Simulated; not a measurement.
# MgSc2S4 (Fd-3m): Mg_Sc, q = 0

Aim: the structure, spin and electronic states of Mg_Sc in MgSc2S4 (Fd-3m) with charge 0. The model is a cell of 56 host atoms with 1 Sc taken out and 1 Mg put in.

Method: plane-wave PAW DFT, PBEsol; relaxation and single points of a defect supercell.

This is a report of a sequence of runs, with most program output left out.

### 1. The structure

The cell holds 56 atoms: 9 Mg, 15 Sc and 32 S. Its edges and angles: a = 10.581 Å, b = 10.581 Å, c = 10.581 Å, α = 90.0°, β = 90.0°, γ = 90.0°. It derives from MgSc2S4 (space group Fd-3m). Nearest the centre at fractional (0.625, 0.375, 0.375): Mg23 at 0.00 Å, S31 at 2.56 Å, S51 at 2.56 Å, S41 at 2.56 Å, S40 at 2.56 Å, S47 at 2.56 Å, S55 at 2.56 Å, Sc13 at 3.74 Å.

Screening for the image-charge correction: ε∞ = 6.61, ε0 = 15.67, from a response run on this crystal (DFPT, PBEsol) at that run's own cell.

The cell's shortest repeat is 10.6 Å.

The run is spin-polarised, with the moment locked to 1 μB.

### 2. Geometry, PBEsol

Each atom starts 0.05 Å or so off its site in a random direction: a symmetric start keeps its symmetry, and would miss off-centre moves and Jahn–Teller distortions. Forces are taken at one point at (¼, ¼, ¼). The electron count is odd, so at least one spin is unpaired; this run locks the moment at 1 μB.

The input, q0_M1.relax/input.yaml:

```yaml
crystal:
  lattice:
    - [10.58071308, 0.0, 0.0]
    - [0.0, 10.58071308, 0.0]
    - [0.0, 0.0, 10.58071308]
  atoms:
    - { symbol: Mg, position: [0.0, 0.0, 0.0] }
    - { symbol: Mg, position: [0.0, 0.5, 0.5] }
    - { symbol: Mg, position: [0.5, 0.0, 0.5] }
    - { symbol: Mg, position: [0.5, 0.5, 0.0] }
    - { symbol: Mg, position: [0.25, 0.25, 0.25] }
    - { symbol: Mg, position: [0.25, 0.75, 0.75] }
    - { symbol: Mg, position: [0.75, 0.25, 0.75] }
    - { symbol: Mg, position: [0.75, 0.75, 0.25] }
    - { symbol: Sc, position: [0.125, 0.125, 0.625] }
    - { symbol: Sc, position: [0.125, 0.625, 0.125] }
    - { symbol: Sc, position: [0.625, 0.125, 0.125] }
    - { symbol: Sc, position: [0.625, 0.625, 0.625] }
    - { symbol: Sc, position: [0.375, 0.375, 0.625] }
    - { symbol: Sc, position: [0.375, 0.875, 0.125] }
    - { symbol: Sc, position: [0.875, 0.375, 0.125] }
    - { symbol: Sc, position: [0.875, 0.875, 0.625] }
    - { symbol: Sc, position: [0.375, 0.125, 0.875] }
    - { symbol: Sc, position: [0.375, 0.625, 0.375] }
    - { symbol: Sc, position: [0.875, 0.125, 0.375] }
    - { symbol: Sc, position: [0.875, 0.625, 0.875] }
    - { symbol: Sc, position: [0.125, 0.375, 0.875] }
    - { symbol: Sc, position: [0.125, 0.875, 0.375] }
    - { symbol: Mg, position: [0.625, 0.375, 0.375] }
    - { symbol: Sc, position: [0.625, 0.875, 0.875] }
    - { symbol: S, position: [0.38308278, 0.11691722, 0.11691722] }
    - { symbol: S, position: [0.38308278, 0.61691722, 0.61691722] }
    - { symbol: S, position: [0.88308278, 0.11691722, 0.61691722] }
    - { symbol: S, position: [0.88308278, 0.61691722, 0.11691722] }
    - { symbol: S, position: [0.36691722, 0.36691722, 0.86691722] }
    - { symbol: S, position: [0.36691722, 0.86691722, 0.36691722] }
    - { symbol: S, position: [0.86691722, 0.36691722, 0.36691722] }
    - { symbol: S, position: [0.86691722, 0.86691722, 0.86691722] }
    - { symbol: S, position: [0.36691722, 0.13308278, 0.63308278] }
    - { symbol: S, position: [0.36691722, 0.63308278, 0.13308278] }
    - { symbol: S, position: [0.86691722, 0.13308278, 0.13308278] }
    - { symbol: S, position: [0.86691722, 0.63308278, 0.63308278] }
    - { symbol: S, position: [0.11691722, 0.11691722, 0.38308278] }
    - { symbol: S, position: [0.11691722, 0.61691722, 0.88308278] }
    - { symbol: S, position: [0.61691722, 0.11691722, 0.88308278] }
    - { symbol: S, position: [0.61691722, 0.61691722, 0.38308278] }
    - { symbol: S, position: [0.38308278, 0.38308278, 0.38308278] }
    - { symbol: S, position: [0.38308278, 0.88308278, 0.88308278] }
    - { symbol: S, position: [0.88308278, 0.38308278, 0.88308278] }
    - { symbol: S, position: [0.88308278, 0.88308278, 0.38308278] }
    - { symbol: S, position: [0.13308278, 0.36691722, 0.63308278] }
    - { symbol: S, position: [0.13308278, 0.86691722, 0.13308278] }
    - { symbol: S, position: [0.63308278, 0.36691722, 0.13308278] }
    - { symbol: S, position: [0.63308278, 0.86691722, 0.63308278] }
    - { symbol: S, position: [0.13308278, 0.13308278, 0.86691722] }
    - { symbol: S, position: [0.13308278, 0.63308278, 0.36691722] }
    - { symbol: S, position: [0.63308278, 0.13308278, 0.36691722] }
    - { symbol: S, position: [0.63308278, 0.63308278, 0.86691722] }
    - { symbol: S, position: [0.11691722, 0.38308278, 0.11691722] }
    - { symbol: S, position: [0.11691722, 0.88308278, 0.61691722] }
    - { symbol: S, position: [0.61691722, 0.38308278, 0.61691722] }
    - { symbol: S, position: [0.61691722, 0.88308278, 0.11691722] }
  host:
    repeats: [1, 1, 1]
    atoms:
      - { symbol: Mg, position: [0.0, 0.0, 0.0] }
      - { symbol: Mg, position: [0.0, 0.5, 0.5] }
      # ... 54 more atoms of the perfect host
basis:
  ecutwfc: 420
  xc_grid: 2
hamiltonian:
  xc: pbesol
kpoints:
  mp_grid: { grid: [1, 1, 1], shift: [0.25, 0.25, 0.25] }
magnetization:
  spin_polarized: true
  initial_magnetization: 1
  spin_locking: { lock_magnetization: hard }
scf:
  occupations: { method: fixed }
  max_iter: 80
output:
  forces: true
  charged_corrections:
    epsilon: 6.61
    static_epsilon: 15.67
    defect_position: [0.625, 0.375, 0.375]
relax:
  f_tol: 0.02
  max_steps: 80
  random_displacement: { amplitude: 0.05, seed: 7260 }
checkpoint:
  write: "../q0_M1.relax.run"
  compress: false
  write_wavefunctions: true
  write_every: 100000
```

On the command line:

```sh
$ dft run input.yaml --threads 4 --pin off --max-ram 7536MiB --backend cpu --events-out ev --progress --plain --runs-dir out
```

Wall time 4 min (4 threads of Arm Neoverse V2, shared host); peak memory 3.4 GiB.

Relaxation path:

```csv
step,energy less that of the first step (eV),largest force component (eV/Å)
1,0.0000,0.6953
2,-0.4908,0.2688
3,-0.6065,0.0281
4,-0.6090,0.0307
5,-0.6105,0.0232
6,-0.6112,0.0338
7,-0.6128,0.0107
8,-0.6128,0.0107
```

The atoms that moved most (Å, from the sites as typed, ahead of the random displacement, the mean shift of all atoms taken out):

```csv
atom,dx,dy,dz,length
Sc15,-0.023,0.005,0.020,0.030
Sc13,0.022,-0.006,-0.020,0.030
S41,-0.029,0.007,0.007,0.030
Sc18,0.022,-0.020,-0.005,0.030
Sc19,-0.022,0.020,0.006,0.030
S31,0.028,-0.007,-0.007,0.030
Sc11,-0.005,0.021,0.019,0.029
Sc12,0.005,-0.020,-0.021,0.029
```

The largest force component ends at 0.0107 eV/Å, within the tolerance of 0.02 eV/Å. The energy fell by 0.61 eV, counted from the randomly displaced start.

Neighbours of Mg23 at the end:

```csv
atom,distance (Å)
S55,2.581
S47,2.581
S51,2.584
S40,2.584
S31,2.591
S41,2.592
Sc13,3.711
Sc19,3.711
Sc15,3.711
Sc18,3.712
Sc11,3.712
Sc12,3.712
```

### 3. Single point

The relaxed structure is kept and the sampling changed to a 2×2×2 shifted mesh. This run also reports how far each state near the gap is spread, and the spin density at the nuclei.

The sampling is now a 2×2×2 shifted mesh.

The input, q0_M1.point/input.yaml:

```yaml
crystal:
  checkpoint: "../q0_M1.relax.run"
  host: checkpoint
basis:
  ecutwfc: 420
  xc_grid: 2
hamiltonian:
  xc: pbesol
kpoints:
  mp_grid: { grid: [2, 2, 2], shift: [0.5, 0.5, 0.5] }
magnetization:
  spin_polarized: true
  initial_magnetization: 1
  spin_locking: { lock_magnetization: hard }
scf:
  occupations: { method: fermi_dirac, width: 0.01 }
  max_iter: 80
output:
  forces: true
  eigenvalues: true
  charged_corrections:
    epsilon: 6.61
    static_epsilon: 15.67
    defect_position: [0.625, 0.375, 0.375]
  eigenstates: { localisation: true }
  populations: true
  efg: {}
  band_densities: [{ bands: [v1, v1] }, { bands: [c1, c1] }]
  write_density: true
  write_potential: true
  volumetric_format: npy
checkpoint:
  read: "../q0_M1.relax.run"
  write: "../q0_M1.point.run"
  compress: false
  write_wavefunctions: false
  write_every: 100000
```

Run time: 3.9 min. Hardware: 4 threads; peak memory 6.1 GiB.

Under PBEsol at a 2×2×2 shifted mesh the largest force component on this structure is 0.04 eV/Å.

From eigenstates.tsv, first k-point; energies on the run's zero. The participation number counts the atoms that a state is spread over, of 56; bands count from 0.

```csv
spin,band,energy (eV),occupation,participation,largest share on,share
down,218,5.248,1.00,25.4,S41,0.08
down,219,5.397,1.00,33.4,S29,0.06
down,220,5.414,1.00,34.8,S30,0.05
down,221,5.424,1.00,29.2,S31,0.08
down,222,5.700,0.68,36.1,S31,0.05
down,223,5.712,0.40,36.3,S41,0.05
down,224,7.694,0.00,35.0,Sc9,0.05
down,225,7.829,0.00,22.5,Sc24,0.10
down,226,7.833,0.00,25.9,Sc14,0.07
down,227,8.003,0.00,24.1,Sc15,0.07
down,228,8.040,0.00,30.1,Sc21,0.05
up,218,5.221,1.00,25.5,S41,0.08
up,219,5.369,1.00,33.4,S29,0.06
up,220,5.386,1.00,34.5,S30,0.04
up,221,5.394,1.00,29.4,S31,0.08
up,222,5.672,1.00,36.3,S31,0.05
up,223,5.681,1.00,36.5,S31,0.05
up,224,7.691,0.00,35.0,Sc9,0.05
up,225,7.826,0.00,22.5,Sc24,0.10
up,226,7.829,0.00,25.9,Sc14,0.07
up,227,8.000,0.00,24.2,Sc15,0.07
up,228,8.037,0.00,30.1,Sc21,0.05
```

Löwdin populations of the atoms near the centre, and their excess over far atoms of the same element, which can also hold differences between inequivalent host sites (the log counts sites from 0):

```csv
atom,distance from the centre (Å),electrons,excess
Mg23,0.00,8.541,-0.017
S55,2.58,6.832,0.139
S40,2.58,6.832,0.139
S47,2.58,6.832,0.139
S51,2.58,6.832,0.139
S41,2.59,6.830,0.137
S31,2.59,6.830,0.137
Sc13,3.71,10.184,0.003
```

The atoms' spheres hold 0.72 of the 1 μB, none over 0.03 μB.

Contact couplings A = (2/3) μ0 ge μB gN μN ρs / (2S h), for each element's most abundant magnetic isotope:

```csv
atom,isotope,distance from the centre (Å),contact spin density (e/Å³),A (MHz)
Sc19,45Sc,3.71,-0.0165,-2.7
Sc18,45Sc,3.71,-0.0164,-2.6
Sc15,45Sc,3.71,-0.0164,-2.6
Sc13,45Sc,3.71,-0.0164,-2.6
Sc12,45Sc,3.71,-0.0162,-2.6
Sc11,45Sc,3.72,-0.0162,-2.6
Sc22,45Sc,7.48,-0.0156,-2.5
Sc21,45Sc,7.48,-0.0155,-2.5
Sc24,45Sc,7.48,-0.0153,-2.5
Sc10,45Sc,6.48,-0.0150,-2.4
```

Electrostatic potential energy in the ac plane at fractional y = 0.375, through the centre, with atoms of Sc and Mg and S within 0.45 Å of it. With pseudopotentials it is smooth inside the atoms' cores, unlike the true potential.

Ten even steps from '0' (-41 eV) to '9' (11 eV), each cell a mean:
```
987777899988899999999999987789
874214789743589999999999732258
861001588322269999999999613237
862002688322269999999999732248
986446899743589999999999876689
998888999988899999999999999999
998767999877789999889999999999
985223788632268985346899999999
973232587400037862323899999999
985222688400047862223899999999
998767998754478986447999999999
999999999988889999889999999999
999999999977789998888999998999
999999999732258986335899743589
999999999523237872002788423258
999999999632258973003788423259
999999999876689987657899743589
999999999999999999889999988899
999889999999999998778999876789
985346899999999995223788521268
862223799999999983232587300037
862223899999999984222687400147
985347999999999998667998754578
998889999999999999999999988889
```
Columns run along a (10.6 Å; values clipped at the 3rd and 97th percentile), rows up along c (10.6 Å). Atoms in or near the plane, at fractional coordinates: Sc at (0.38, 0.62), Sc at (0.87, 0.13), Sc at (0.13, 0.87), Mg at (0.63, 0.37), S at (0.37, 0.87), S at (0.87, 0.37), S at (0.38, 0.38), S at (0.88, 0.88), S at (0.13, 0.63), S at (0.63, 0.13), S at (0.12, 0.12), S at (0.62, 0.62).

Valence density in the ac plane at fractional y = 0.375, through the centre, with atoms of Sc and Mg and S within 0.45 Å of it. It is the smooth field of the valence electrons, not physical close to the nuclei.

Ten steps, logarithmic in the rise over the least value, from '0' (0 e/Å³) to '9' (19 e/Å³), each cell a mean:
```
111221101122211000000001123321
124664212333321000000001334432
236776323433432000000002332343
135776323433432000000001343332
113443112334321000000001233321
001221111122210000000000111110
012332211122210012222100000000
123433321356531123333210000000
123323322477752234234210000000
123434321467742234333210000000
012332211245421123333100000000
001111000122211112221100000000
000000001233321101111000122211
000000001334432112553012333321
000000002332343116996112333332
000000002343332115885112333332
000000001233321001331012334321
000000000111110001111101122210
011221100000000012332111122210
123333210000000123444321356531
234333210000000124323322577752
234333210000000123334322467642
123433200000000012333211244321
112222100000000001111000112111
```
Columns run along a (10.6 Å), rows up along c (10.6 Å). Atoms in or near the plane, at fractional coordinates: Sc at (0.38, 0.62), Sc at (0.87, 0.13), Sc at (0.13, 0.87), Mg at (0.63, 0.37), S at (0.37, 0.87), S at (0.87, 0.37), S at (0.38, 0.38), S at (0.88, 0.88), S at (0.13, 0.63), S at (0.63, 0.13), S at (0.12, 0.12), S at (0.62, 0.62).

### 4. One more run at this charge

The first relaxation is repeated from another random start, with a change in its input.

The input, q0_M1.try0/input.yaml:

```yaml
crystal:
  lattice:
    - [10.58071308, 0.0, 0.0]
    - [0.0, 10.58071308, 0.0]
    - [0.0, 0.0, 10.58071308]
  atoms:
    - { symbol: Mg, position: [0.0, 0.0, 0.0] }
    - { symbol: Mg, position: [0.0, 0.5, 0.5] }
[... 8 atom lines left out ...]
    - { symbol: Sc, position: [0.625, 0.125, 0.125] }
    - { symbol: Sc, position: [0.625, 0.625, 0.625] }
    - { symbol: Sc, position: [0.375, 0.375, 0.625] }
[... 4 atom lines left out ...]
    - { symbol: Sc, position: [0.375, 0.625, 0.375] }
    - { symbol: Sc, position: [0.875, 0.125, 0.375] }
[... 3 atom lines left out ...]
    - { symbol: Mg, position: [0.625, 0.375, 0.375] }
[... 7 atom lines left out ...]
    - { symbol: S, position: [0.86691722, 0.36691722, 0.36691722] }
[... 8 atom lines left out ...]
    - { symbol: S, position: [0.61691722, 0.61691722, 0.38308278] }
    - { symbol: S, position: [0.38308278, 0.38308278, 0.38308278] }
[... 5 atom lines left out ...]
    - { symbol: S, position: [0.63308278, 0.36691722, 0.13308278] }
[... 3 atom lines left out ...]
    - { symbol: S, position: [0.63308278, 0.13308278, 0.36691722] }
[... 3 atom lines left out ...]
    - { symbol: S, position: [0.61691722, 0.38308278, 0.61691722] }
    - { symbol: S, position: [0.61691722, 0.88308278, 0.11691722] }
  host:
    repeats: [1, 1, 1]
    atoms:
      - { symbol: Mg, position: [0.0, 0.0, 0.0] }
      - { symbol: Mg, position: [0.0, 0.5, 0.5] }
      # ... 54 more atoms of the perfect host
basis:
  ecutwfc: 420
  xc_grid: 2
hamiltonian:
  xc: pbesol
kpoints:
  mp_grid: { grid: [1, 1, 1], shift: [0.25, 0.25, 0.25] }
magnetization:
  spin_polarized: true
  initial_magnetization: 1
  spin_locking: { lock_magnetization: hard }
scf:
  occupations: { method: fixed }
  max_iter: 80
output:
  forces: true
  charged_corrections:
    epsilon: 6.61
    static_epsilon: 15.67
    defect_position: [0.625, 0.375, 0.375]
relax:
  f_tol: 0.02
  max_steps: 40
  random_displacement: { amplitude: 0.2, seed: 7359 }
```

Elapsed: 3.2 min, on 4 threads; peak memory 3.2 GiB; 13 min of CPU time.

The change under test: another random start. Keys that steer the run, such as step limits, occupations and the start, can differ too, as the input shows.

Step by step:

```csv
step,energy less that of the first step (eV),largest force component (eV/Å)
1,0.0000,3.4984
2,-6.1935,1.2321
3,-7.9420,0.0628
4,-7.9359,0.2024
5,-7.9515,0.0227
6,-7.9525,0.0107
```

Relaxation step 4 was tried and not accepted.

The atoms that moved most (Å, from the sites as typed, ahead of the random displacement, the mean shift of all atoms taken out):

```csv
atom,dx,dy,dz,length
S41,-0.032,0.007,0.009,0.034
S31,0.032,-0.008,-0.009,0.034
Sc18,0.023,-0.019,-0.005,0.030
Sc19,-0.021,0.019,0.005,0.029
Sc15,-0.021,0.005,0.018,0.029
Sc11,-0.004,0.020,0.019,0.028
Sc12,0.005,-0.020,-0.019,0.028
Sc13,0.021,-0.004,-0.018,0.028
```

With the change (another random start) the relaxation ends 0.000 eV above the first, level with it.

### 5. What came out

```
charge                                                                 : 0
total moment                                                           : 1.00 μB, locked in the input
energy gained in the first finished relaxation of this state as set up : 0.61 eV, from the randomly displaced start
largest displacement from the ideal sites                              : 0.03 Å
neighbours of Mg23                                                     : S 2.58, S 2.58, S 2.58, S 2.58, S 2.59, S 2.59 Å
move of Mg23 off its site                                              : 0.00 Å
states at the filling edge                                             : filled in part
```

In words: At charge 0 the cell relaxes by 0.61 eV from its start (a figure that depends in part on that start) in its first finished relaxation; after the last one (PBEsol) atoms stand up to 0.03 Å from the ideal sites. place-levels (PBEsol) holds charge 0 at 1 μB, and puts (0/−1) at 0.01 eV above the valence top, with a gap of 1.46 eV. The energy fell by 0.613 eV from the randomly displaced start; against the sites as typed, Sc15 ends farthest off, by 0.03 Å, once the mean shift is taken out. Under PBEsol at a 2×2×2 shifted mesh, some levels at the filling edge are filled in part, under a smearing of 0.01 eV. Under PBEsol the spin or a carrier reads as spread out; as far as it is, those hyperfine couplings shrink as the cell grows and aren't those of a centre alone. With the change (another random start) the relaxation ends 0.000 eV above the first, level with it. What this leaves open: PBEsol makes the gap too small and tends to spread out bound carriers.

[Logs are printed without paths, hosts, clocks, repeated set-up lines and the standing remarks that a program may print on its own settings, such as how far it seeks lower states.]

[Hosts, paths, dates, database ids (printed as entryN), source tags and the programs' standing remarks are cut or masked in the printed files.]

[A defect's name tells the site on which it was built; relaxed atoms can leave that site.]

[For some hosts the program warned that the k-mesh of the response run may be too coarse for force constants and the static dielectric constant; such warnings are not shown here.]
